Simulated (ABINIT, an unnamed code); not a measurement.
# GaP (F-43m): changed settings of a GW run in ABINIT, part 2 of 2

What do changed inputs do to GW on GaP (F-43m)?

ABINIT 10.8.3.22 (patched build); PBE and many-body steps on it, plane waves. Known limits of the many-body steps: not at the basis limit; exchange with frozen shells missing; no spin-orbit coupling; coarse k mesh.

So far. Step 3 (Base): The gap on the mesh goes from 1.65 eV to 2.02 eV, a correction of +0.36 eV. Step 4 (No symmetry in the self-energy): Against G0W0 in ABINIT (4×4×4 mesh, 46 bands, screening to 114.3 eV, Godby-Needs plasmon pole), the gap moves by +0.000 eV.

**5. A keyword of another program**

Level of this step: G0W0 on PBE, plane waves, norm-conserving pseudopotentials (ABINIT).

Input file run.abi:

```
acell 3*1.0 Angstrom
rprim 
  0.000000000000 2.725250000000 2.725250000000
  2.725250000000 0.000000000000 2.725250000000
  2.725250000000 2.725250000000 0.000000000000
ntypat 2
znucl 31 15
natom 2
typat 1 2
xred 
  0.000000000000 0.000000000000 0.000000000000
  0.250000000000 0.250000000000 0.250000000000
pp_dirpath "pseudos"
pseudos "Ga.upf, P.upf"
ecut 36
ngkpt 4 4 4
nshiftk 1
shiftk 0 0 0
kptopt 1
chksymbreak 0
istwfk *1
occopt 1
irdwfk 1
optdriver 4
nband 46
gwcalctyp 0
ecutsigx 36
symsigma 1
nkptgw 2
kptgw 
  0.0000000000 0.0000000000 0.0000000000
  0.5000000000 0.5000000000 0.0000000000
bdgw 
  7 13
  8 11
ecuteps 4.2
irdscr 1
ppmodel 1
ecut_chi 100
indata_prefix "in"
outdata_prefix "out"
tmpdata_prefix "tmp"
```

On the command line:

```
abinit run.abi > log
```

Log:

```text
.Version 10.8.3.22 of ABINIT. v10.8.2 released Aug 2026.

 Symmetries : space group F-4 3 m (#216); Bravais cF (face-center cubic)
================================================================================
 Values of the parameters that define the memory need of the present run
     intxc =       0    ionmov =       0      iscf =       7    lmnmax =       6
     lnmax =       6     mgfft =      40  mpssoang =       3    mqgrid =    3001
     natom =       2  nloc_mem =       1    nspden =       1   nspinor =       1
    nsppol =       1      nsym =      24    n1xccc =    2501    ntypat =       2
    occopt =       1   xclevel =       2
-    mband =          46        mffmem =           1         mkmem =           8
       mpw =        2832          nfft =       64000          nkpt =           8
================================================================================
  Rough estimation (10% accuracy) of disk space for files :
================================================================================

--------------------------------------------------------------------------------
------------- Echo of variables that govern the present computation ------------
--------------------------------------------------------------------------------
 -outvars: echo values of preprocessed input variables --------
            acell      1.8897261259E+00  1.8897261259E+00  1.8897261259E+00 Bohr

             bdgw           7      13       8      11
      chksymbreak           0
             ecut      3.60000000E+01 Hartree
          ecuteps      4.20000000E+00 Hartree
         ecutsigx      3.60000000E+01 Hartree
          ecutwfn      3.60000000E+01 Hartree
-          fftalg         112
           irdscr           1
           irdwfk           1

[...]
kptrlen      2.91326643E+01
P           mkmem           8
            natom           2
            nband          46
            ngfft          40      40      40
             nkpt           8
           nkptgw           2
           npweps         113
          npwsigx        2741
           npwwfn        2741
             nsym          24
           ntypat           2
              occ      2.000000  2.000000  2.000000  2.000000  2.000000  2.000000
                       2.000000  2.000000  2.000000  0.000000  0.000000  0.000000
                       0.000000  0.000000  0.000000  0.000000  0.000000  0.000000
                       0.000000  0.000000  0.000000  0.000000  0.000000  0.000000
                       0.000000  0.000000  0.000000  0.000000  0.000000  0.000000
                       0.000000  0.000000  0.000000  0.000000  0.000000  0.000000
                       0.000000  0.000000  0.000000  0.000000  0.000000  0.000000
                       0.000000  0.000000  0.000000  0.000000
        optdriver           4
            rprim      0.0000000000E+00  2.7252500000E+00  2.7252500000E+00
[...]
2.7252500000E+00  2.7252500000E+00  0.0000000000E+00
          spgroup         216

             xred      0.0000000000E+00  0.0000000000E+00  0.0000000000E+00
                       2.5000000000E-01  2.5000000000E-01  2.5000000000E-01
            znucl       31.00000   15.00000

================================================================================

 chkinp: Checking input parameters for consistency.

--- !ERROR
message: |
    Found token: `ECUT_CHI` in the input file.
    This name is not one of the registered input variable names (see
    Action: check your input file. Perhaps you mistyped the input variable,
    or specified "img", although this was not permitted for this input variable.

--- from the log ---
Found token: `ECUT_CHI` in the input file.
    This name is not one of the registered input variable names (see
    Action: check your input file. Perhaps you mistyped the input variable,
    or specified "img", although this was not permitted for this input variable.
```

The run stopped with an error.

The program's words: Found token: `ECUT_CHI` in the input file. This name is not one of the registered input variable names (see Action: check your input file. Perhaps you mistyped the input variable, or specified "img", although this was not permitted for this input variable.

The fault put into this input: a keyword of another program.

**6. Side by side**

| run | mesh | bands | screening cutoff (eV) | DFT gap (eV) | gap on the mesh (eV) | direct (eV) | ε∞ used |
| --- | --- | --- | --- | --- | --- | --- | --- |
| base | 4×4×4 | 46 | 114.3 | 1.653 | 2.015 | 2.366 | 17.98 |
| no symmetry in the self-energy | 4×4×4 | 46 | 114.3 | 1.653 | 2.015 | 2.366 | 17.98 |

**7. What came out**

```
base                           : 2.015 eV
no symmetry in the self-energy : 2.015 eV
known limits                   : not at the basis limit; exchange with frozen shells missing; no spin-orbit coupling; coarse k mesh
```

**Reading.** No symmetry in the self-energy: no change against base (keys changed: symsigma). Bands and cutoff are finite, so the gap is not at the basis limit. The miss can reach some tenths of an eV and take either sign; the mesh is an error of its own. In the G0W0 runs levels were corrected at 2 k points alone, so a gap called «on the mesh» is the least over those, and an edge elsewhere would be missed. A denser mesh or path gives a starting gap of 1.59 eV: the GW mesh misses a band edge, so its gaps are not the fundamental one. The 4×4×4 mesh is coarse for this cell, which bears on the long-range parts of exchange and screening. The norm-conserving file of at least one element keeps a d shell over frozen s and p shells of the same row. Exchange with those shells is missing from the self-energy, an error of 0.3 to 0.9 eV in cases checked, whose sign depends on which edge lies on those atoms. The many-body steps are scalar-relativistic: spin-orbit coupling is not in them.

[Paths, hosts, dates, memory and timing lines, banners, echoed tables and standing remarks are left out of the program output.]

[Logs are printed without paths, hosts, clocks, repeated set-up lines and the standing remarks that a program may print on its own settings, such as how far it seeks lower states.]

[Runs of the session that timed out or met a known fault of the program may be left out.]

[Hosts, paths, dates, database ids (printed as entryN), source tags and the programs' standing remarks are cut or masked in the printed files.]

[G0W0 gaps are taken among the corrected bands and points alone; a level outside them can change the order at an edge.]

[Where the unnamed code stands beside ABINIT at settings called matched, ABINIT's density can come from a denser mesh and the files from another edition; pairs whose starting gaps differed by over 0.03 eV were left out, so agreement reads better than it is.]
